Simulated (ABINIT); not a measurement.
# Converging GW for WO3 (P6/mmm) in ABINIT

Wanted: a converged G0W0 gap of WO3 (P6/mmm), or an estimate of the limit.

Main program and level: ABINIT 10.8.3; PBEsol and many-body steps on it, plane waves.

## 1. The starting structure

The structure is hexagonal, space group P6/mmm (No. 191). Conventional cell: a = 7.298 Å, b = 7.298 Å, c = 3.899 Å, α = 90.00°, β = 90.00°, γ = 120.00°. Nearest to W lie 6 O at 1.89 to 1.95 Å. Nearest to O lie 2 W at 1.95 Å. Nearest to O lie 2 W at 1.89 Å. Farther neighbours and most contacts between anions are not listed.

The cell and positions come from the Crystallography Open Database and are kept as given unless a step says otherwise. Spin-orbit coupling is left out unless a step names it.

## 2. Empty states on the mesh, 3×3×4 mesh, 456 bands

This step: ABINIT 10.8.3; DFT, PBEsol, plane waves, norm-conserving pseudopotentials.

The sums over transitions need many empty states on a uniform mesh; this step solves for them.

File run.abi:

```
acell 3*1.0 Angstrom
rprim 
  7.297999999989 0.000000000003 0.000000000000
  -3.648999999997 6.320253396808 0.000000000000
  0.000000000000 0.000000000000 3.899000000000
ntypat 2
znucl 74 8
natom 12
typat 1 1 1 2 2 2 2 2 2 2 2 2
xred 
  0.500000000000 0.000000000000 0.000000000000
  0.500000000000 0.500000000000 0.000000000000
  0.000000000000 0.500000000000 0.000000000000
  0.500000000000 0.000000000000 0.500000000000
  0.500000000000 0.500000000000 0.500000000000
  0.000000000000 0.500000000000 0.500000000000
  0.212000000000 0.424000000000 0.000000000000
  0.788000000000 0.212000000000 0.000000000000
  0.576000000000 0.788000000000 0.000000000000
  0.788000000000 0.576000000000 0.000000000000
  0.212000000000 0.788000000000 0.000000000000
  0.424000000000 0.212000000000 0.000000000000
pp_dirpath "pseudos"
pseudos "W.upf, O.upf"
ecut 36
ngkpt 3 3 4
nshiftk 1
shiftk 0 0 0
kptopt 1
chksymbreak 0
iscf -2
irdden 1
istwfk *1
nband 456
nbdbuf 40
tolwfr 1e-09
nstep 60
prtvol 0
indata_prefix "in"
outdata_prefix "out"
tmpdata_prefix "tmp"
```

Launch:

```bash
$ OMP_NUM_THREADS=1 mpirun -n 4 abinit run.abi > log
```

Numbers of over 12 decimals in the logs are rounded to 6 here.

The program printed:

```text
.Version 10.8.3 of ABINIT. v10.8.2 released Aug 2026.

 Symmetries : space group P6/m m m (#191); Bravais hP (primitive hexag.)
[... echo of the input left out ...]
== DATASET  1 ==================================================================
-   mpi_nproc: 4, omp_nthreads: 1 (-1 if OMP is not activated)

--- !DatasetInfo
iteration_state: {dtset: 1, }
dimensions: {natom: 12, nkpt: 9, mband: 456, nsppol: 1, nspinor: 1, nspden: 1, mpw: 12560, }
cutoff_energies: {ecut:  36.0, pawecutdg:  -1.0, }
[...]
3.52373    3.52373    3.52375    3.53905    3.55590    3.55727    3.56575    3.56591
   3.57425    3.57510    3.58388    3.59504    3.60334    3.60724    3.61469    3.62580
 prteigrs : prtvol=0 or 1, do not print more k-points.

== END DATASET(S) ==============================================================
================================================================================

 -outvars: echo values of variables after computation  --------
            nband         456
             nkpt           9
          spgroup         191
 [... the other variables as echoed above ...]

 Calculation completed.
```

Run time: 29 min. Hardware: 4 MPI ranks of Arm Neoverse V1, shared host; peak memory 1.3 GiB; 1.9 h of CPU time.

Numbers from this step:

```
gap                                                           : 0.5521 eV
k of the valence top                                          : 0, 0, 0.5
k of the conduction bottom                                    : 0, 0, 0
least direct gap                                              : 1.431 eV
k points computed                                             : 9
lowest point of the top converged band, above the valence top : 87.8272 eV
```

On this mesh the gap is 0.552 eV.

The density comes from a self-consistent run that is not shown.

## 3. Screening, 3×3×4 mesh, 94 bands, screening to 37.6 eV

The RPA dielectric matrix is built and inverted for each q.

This step: RPA screening on PBEsol, plane waves, norm-conserving pseudopotentials.

Edit run.abi of step 2 so:

```diff
@@ -30,10 +30,11 @@
 chksymbreak 0
-iscf -2
-irdden 1
 istwfk *1
-nband 456
-nbdbuf 40
-tolwfr 1e-09
-nstep 60
-prtvol 0
+occopt 1
+irdwfk 1
+optdriver 3
+nband 94
+ecuteps 1.38
+inclvkb 2
+awtr 1
+symchi 1
 indata_prefix "in"
```

The program printed:

```text
.Version 10.8.3 of ABINIT. v10.8.2 released Aug 2026.

 Symmetries : space group P6/m m m (#191); Bravais hP (primitive hexag.)
[... echo of the input left out ...]
== DATASET  1 ==================================================================
-   mpi_nproc: 4, omp_nthreads: 1 (-1 if OMP is not activated)

--- !DatasetInfo
iteration_state: {dtset: 1, }
dimensions: {natom: 12, nkpt: 9, mband: 94, nsppol: 1, nspinor: 1, nspden: 1, mpw: 12560, }
cutoff_energies: {ecut:  36.0, pawecutdg:  -1.0, }
electrons: {nelect:   9.60000000E+01, charge:   0.00000000E+00, occopt:   1.00000000E+00, tsmear:   1.00000000E-02, }

 SCREENING: Calculation of the susceptibility and dielectric matrices

 Based on a program developped by R.W. Godby, V. Olevano, G. Onida, and L. Reining.
 Incorporated in ABINIT by V. Olevano, G.-M. Rignanese, and M. Torrent.
.Using double precision arithmetic ; gwpc =  8

[... cell and pseudopotentials left out ...]
--------------------------------------------------------------------------------

 ==== K-mesh for the wavefunctions ====
 Number of points in the irreducible wedge :     9
[... list of points left out ...]
 Together with 24 symmetry operations and time-reversal symmetry
 yields    36 points in the full Brillouin Zone.

 ==== Q-mesh for the screening function ====
 Number of points in the irreducible wedge :     9
[... list of points left out ...]
 Together with 24 symmetry operations and time-reversal symmetry
 yields    36 points in the full Brillouin Zone.

 setmesh: FFT mesh size selected  =    40x   40x   24
          total number of points  =        38400

 vcoul_init : cutoff-mode = AUXILIARY_FUNCTION
 q-points for optical limit:   1
     1)      0.000010    0.000020    0.000030

- screening: taking advantage of time-reversal symmetry
- Maximum band index for partially occupied states nbvw = 48
- Remaining bands to be divided among processors   nbcw = 46
- Number of bands treated by each node ~11

 Number of electrons calculated from density =   96.0000; Expected =   96.0000
 average of density, n =  0.079101
 r_s =    1.4451
 omega_plasma =   27.1298 [eV]

 calculating chi0 at frequencies [eV] :
  1    0.000000E+00    0.000000E+00
  2    0.000000E+00    2.712983E+01

--------------------------------------------------------------------------------
  q-point number  1        q = ( 0.000000, 0.000000, 0.000000) [r.l.u.]
--------------------------------------------------------------------------------
[... chi0 elements left out ...]
 For q-point:  0.000010 0.000020 0.000030
  dielectric constant =  13.2103
  dielectric constant without local fields =  13.6574

  Average fulfillment of the sum rule on Im[epsilon] for q-point    1 :     34.77  [%]
[... wings left out ...]
  q-point number  2        q = ( 0.333333, 0.000000, 0.000000) [r.l.u.]
--------------------------------------------------------------------------------
[... chi0 elements left out ...]
  Average fulfillment of the sum rule on Im[epsilon] for q-point    2 :     46.39  [%]

 [... 7 further q-points ...]
```

Wall time 2.6 min (4 MPI ranks); peak memory 3.4 GiB.

Numbers from this step:

| Item | Value |
| --- | --- |
| ε∞ with local fields, on this mesh, along the program's q direction | 13.21 |
| the same without local fields | 13.66 |
| plasma frequency | 27.13 eV |
| plane waves in the screening matrix | 99 |

Local fields lower ε∞ by 3 %. On a Γ-centred mesh this coarse the value itself is usually too large, while a short band sum pulls it down.

## 4. 94 bands, 37.6 eV

The self-energy is evaluated for the states that the input lists, and the levels follow from it, in one-shot runs by the linearised quasiparticle equation.

This step: G0W0 on PBEsol, plane waves, norm-conserving pseudopotentials.

Edit run.abi of step 3 so:

```diff
@@ -33,8 +33,17 @@
 irdwfk 1
-optdriver 3
+optdriver 4
 nband 94
+gwcalctyp 0
+ecutsigx 36
+symsigma 1
+nkptgw 2
+kptgw 
+  0.0000000000 0.0000000000 0.5000000000
+  0.0000000000 0.0000000000 0.0000000000
+bdgw 
+  47 50
+  47 51
 ecuteps 1.38
-inclvkb 2
-awtr 1
-symchi 1
+irdscr 1
+ppmodel 1
 indata_prefix "in"
```

The program printed:

```text
.Version 10.8.3 of ABINIT. v10.8.2 released Aug 2026.

 Symmetries : space group P6/m m m (#191); Bravais hP (primitive hexag.)
[... echo of the input left out ...]
== DATASET  1 ==================================================================
-   mpi_nproc: 4, omp_nthreads: 1 (-1 if OMP is not activated)

--- !DatasetInfo
iteration_state: {dtset: 1, }
dimensions: {natom: 12, nkpt: 9, mband: 94, nsppol: 1, nspinor: 1, nspden: 1, mpw: 12560, }
cutoff_energies: {ecut:  36.0, pawecutdg:  -1.0, }
electrons: {nelect:   9.60000000E+01, charge:   0.00000000E+00, occopt:   1.00000000E+00, tsmear:   1.00000000E-02, }

 SIGMA: Calculation of the GW corrections

 Based on a program developped by R.W. Godby, V. Olevano, G. Onida, and L. Reining.
 Incorporated in ABINIT by V. Olevano, G.-M. Rignanese, and M. Torrent.
.Using double precision arithmetic ; gwpc =  8

[... cell and pseudopotentials left out ...]
--------------------------------------------------------------------------------

 ==== K-mesh for the wavefunctions ====
 Number of points in the irreducible wedge :     9
[... list of points left out ...]
 Together with 24 symmetry operations and time-reversal symmetry
 yields    36 points in the full Brillouin Zone.

 ==== Q-mesh for screening function ====
 Number of points in the irreducible wedge :     9
[... list of points left out ...]
 Together with 24 symmetry operations and time-reversal symmetry
 yields    36 points in the full Brillouin Zone.

 vcoul_init : cutoff-mode = AUXILIARY_FUNCTION
 q-points for optical limit:   1
     1)      0.000010    0.000020    0.000030
 setmesh: FFT mesh size selected  =    72x   72x   40
          total number of points  =       207360

 Number of electrons calculated from density =   96.0000; Expected =   96.0000
 average of density, n =  0.079101
 r_s =    1.4451
 omega_plasma =   27.1298 [eV]

 === KS Band Gaps ===
  >>>> For spin  1
   Minimum direct gap =   1.4304 [eV], located at k-point      :   0.0000  0.0000  0.0000
   Fundamental gap    =   0.5520 [eV], Top of valence bands at :   0.0000  0.0000  0.5000
                                       Bottom of conduction at :   0.0000  0.0000  0.0000
 SIGMA fundamental parameters:
 PLASMON POLE MODEL  1
 number of plane-waves for SigmaX                12469
 number of plane-waves for SigmaC and W             99
 number of plane-waves for wavefunctions         12469
 number of bands                                    94
 number of independent spin polarizations            1
 number of spinorial components                      1
 number of k-points in IBZ                           9
 number of q-points in IBZ                           9
 number of symmetry operations                      24
 number of k-points in BZ                           36
 number of q-points in BZ                           36
 number of frequencies for dSigma/dE                 9
 frequency step for dSigma/dE [eV]                0.25
 number of omega for Sigma on real axis              0
 max omega for Sigma on real axis  [eV]           0.00
 zcut for avoiding poles [eV]                     0.10

 EPSILON^-1 parameters (SCR file):
 dimension of the eps^-1 matrix on file             99
 dimension of the eps^-1 matrix used                99
 number of plane-waves for wavefunctions         12469
 number of bands                                    94
 number of q-points in IBZ                           9
 number of frequencies                               2
 number of real frequencies                          1
 number of imag frequencies                          1

 matrix elements of self-energy operator (all in [eV])

 Perturbative Calculation

--- !SelfEnergy_ee
iteration_state: {dtset: 1, }
kpoint     : [   0.000,    0.000,    0.500, ]
spin       : 1
KS_gap     :    2.428
QP_gap     :    3.975
Delta_QP_KS:    1.547
data: !SigmaeeData |
     Band     E0 <VxcDFT>   SigX SigC(E0)      Z dSigC/dE  Sig(E)    E-E0       E
       47   2.822 -20.231 -25.162   5.198   0.741  -0.349 -20.033   0.198   3.021
       48   2.822 -20.231 -25.162   5.198   0.741  -0.349 -20.033   0.198   3.021
       49   5.251 -18.524 -13.603  -2.705   0.788  -0.270 -16.779   1.745   6.996
       50   5.251 -18.524 -13.603  -2.705   0.788  -0.270 -16.779   1.745   6.996

--- !SelfEnergy_ee
iteration_state: {dtset: 1, }
kpoint     : [   0.000,    0.000,    0.000, ]
spin       : 1
KS_gap     :    1.430
QP_gap     :    3.033
Delta_QP_KS:    1.602
data: !SigmaeeData |
     Band     E0 <VxcDFT>   SigX SigC(E0)      Z dSigC/dE  Sig(E)    E-E0       E
       47   1.944 -19.687 -24.575   5.043   0.741  -0.350 -19.572   0.115   2.059
       48   1.944 -19.687 -24.575   5.043   0.741  -0.350 -19.572   0.115   2.059
       49   3.374 -16.402 -11.517  -2.750   0.804  -0.243 -14.684   1.717   5.092
       50   3.493 -16.538 -11.548  -2.819   0.803  -0.245 -14.795   1.744   5.237
       51   3.493 -16.538 -11.548  -2.819   0.803  -0.245 -14.795   1.744   5.237

== END DATASET(S) ==============================================================
================================================================================

 -outvars: echo values of variables after computation  --------
           etotal      0.0000000000E+00
            nband          94
             nkpt           9
          spgroup         191
 [... the other variables as echoed above ...]

 Calculation completed.
```

Elapsed: 8.9 s, on 4 MPI ranks; peak memory 2.4 GiB.

This step gave:

- G0W0 gap on the points computed: 2.071 eV
- starting gap on the mesh: 0.5521 eV
- k of the valence top: 0, 0, 0.5
- k of the conduction bottom: 0, 0, 0
- Z at the valence top: 0.741
- Z at the conduction bottom: 0.804
- least direct G0W0 gap on the computed points: 3.033 eV

The gap on the mesh goes from 0.55 eV to 2.07 eV, a correction of +1.52 eV.

## 5. Screening, 3×3×4 mesh, 121 bands, screening to 50.9 eV

This step: RPA screening on PBEsol, plane waves, norm-conserving pseudopotentials.

Edit run.abi of step 4 so:

```diff
@@ -33,17 +33,8 @@
 irdwfk 1
-optdriver 4
-nband 94
-gwcalctyp 0
-ecutsigx 36
-symsigma 1
-nkptgw 2
-kptgw 
-  0.0000000000 0.0000000000 0.5000000000
-  0.0000000000 0.0000000000 0.0000000000
-bdgw 
-  47 50
-  47 51
-ecuteps 1.38
-irdscr 1
-ppmodel 1
+optdriver 3
+nband 121
+ecuteps 1.87
+inclvkb 2
+awtr 1
+symchi 1
 indata_prefix "in"
```

The program printed:

```text
.Version 10.8.3 of ABINIT. v10.8.2 released Aug 2026.

 Symmetries : space group P6/m m m (#191); Bravais hP (primitive hexag.)
[... echo of the input left out ...]
== DATASET  1 ==================================================================
-   mpi_nproc: 4, omp_nthreads: 1 (-1 if OMP is not activated)

--- !DatasetInfo
iteration_state: {dtset: 1, }
dimensions: {natom: 12, nkpt: 9, mband: 121, nsppol: 1, nspinor: 1, nspden: 1, mpw: 12560, }
cutoff_energies: {ecut:  36.0, pawecutdg:  -1.0, }
electrons: {nelect:   9.60000000E+01, charge:   0.00000000E+00, occopt:   1.00000000E+00, tsmear:   1.00000000E-02, }

 SCREENING: Calculation of the susceptibility and dielectric matrices

 Based on a program developped by R.W. Godby, V. Olevano, G. Onida, and L. Reining.
 Incorporated in ABINIT by V. Olevano, G.-M. Rignanese, and M. Torrent.
.Using double precision arithmetic ; gwpc =  8

[... cell and pseudopotentials left out ...]
--------------------------------------------------------------------------------

 ==== K-mesh for the wavefunctions ====
 Number of points in the irreducible wedge :     9
[... list of points left out ...]
 Together with 24 symmetry operations and time-reversal symmetry
 yields    36 points in the full Brillouin Zone.

 ==== Q-mesh for the screening function ====
 Number of points in the irreducible wedge :     9
[... list of points left out ...]
 Together with 24 symmetry operations and time-reversal symmetry
 yields    36 points in the full Brillouin Zone.

 setmesh: FFT mesh size selected  =    40x   40x   25
          total number of points  =        40000

 vcoul_init : cutoff-mode = AUXILIARY_FUNCTION
 q-points for optical limit:   1
     1)      0.000010    0.000020    0.000030

- screening: taking advantage of time-reversal symmetry
- Maximum band index for partially occupied states nbvw = 48
- Remaining bands to be divided among processors   nbcw = 73
- Number of bands treated by each node ~18

 Number of electrons calculated from density =   96.0000; Expected =   96.0000
 average of density, n =  0.079101
 r_s =    1.4451
 omega_plasma =   27.1298 [eV]

 calculating chi0 at frequencies [eV] :
  1    0.000000E+00    0.000000E+00
  2    0.000000E+00    2.712983E+01

--------------------------------------------------------------------------------
  q-point number  1        q = ( 0.000000, 0.000000, 0.000000) [r.l.u.]
--------------------------------------------------------------------------------
[... chi0 elements left out ...]
 For q-point:  0.000010 0.000020 0.000030
  dielectric constant =  13.2576
  dielectric constant without local fields =  13.7599

  Average fulfillment of the sum rule on Im[epsilon] for q-point    1 :     43.91  [%]
[... wings left out ...]
  q-point number  2        q = ( 0.333333, 0.000000, 0.000000) [r.l.u.]
--------------------------------------------------------------------------------
[... chi0 elements left out ...]
  Average fulfillment of the sum rule on Im[epsilon] for q-point    2 :     56.03  [%]

 [... 7 further q-points ...]
```

The job ended after 4 min (4 MPI ranks; peak memory 3.5 GiB; 16 min of CPU time).

This step gave:

- ε∞ with local fields, on this mesh, along the program's q direction: 13.26
- the same without local fields: 13.76
- plasma frequency: 27.13 eV
- plane waves in the screening matrix: 155

[end of part 1 of 2]

[Paths, hosts, dates, memory and timing lines, banners, echoed tables and standing remarks are left out of the program output.]

[Logs are printed without paths, hosts, clocks, repeated set-up lines and the standing remarks that a program may print on its own settings, such as how far it seeks lower states.]

[Runs of the session that timed out or met a known fault of the program may be left out.]

[Hosts, paths, dates, database ids (printed as entryN), source tags and the programs' standing remarks are cut or masked in the printed files.]

[G0W0 gaps are taken among the corrected bands and points alone; a level outside them can change the order at an edge.]

[Where the unnamed code stands beside ABINIT at settings called matched, ABINIT's density can come from a denser mesh and the files from another edition; pairs whose starting gaps differed by over 0.03 eV were left out, so agreement reads better than it is.]
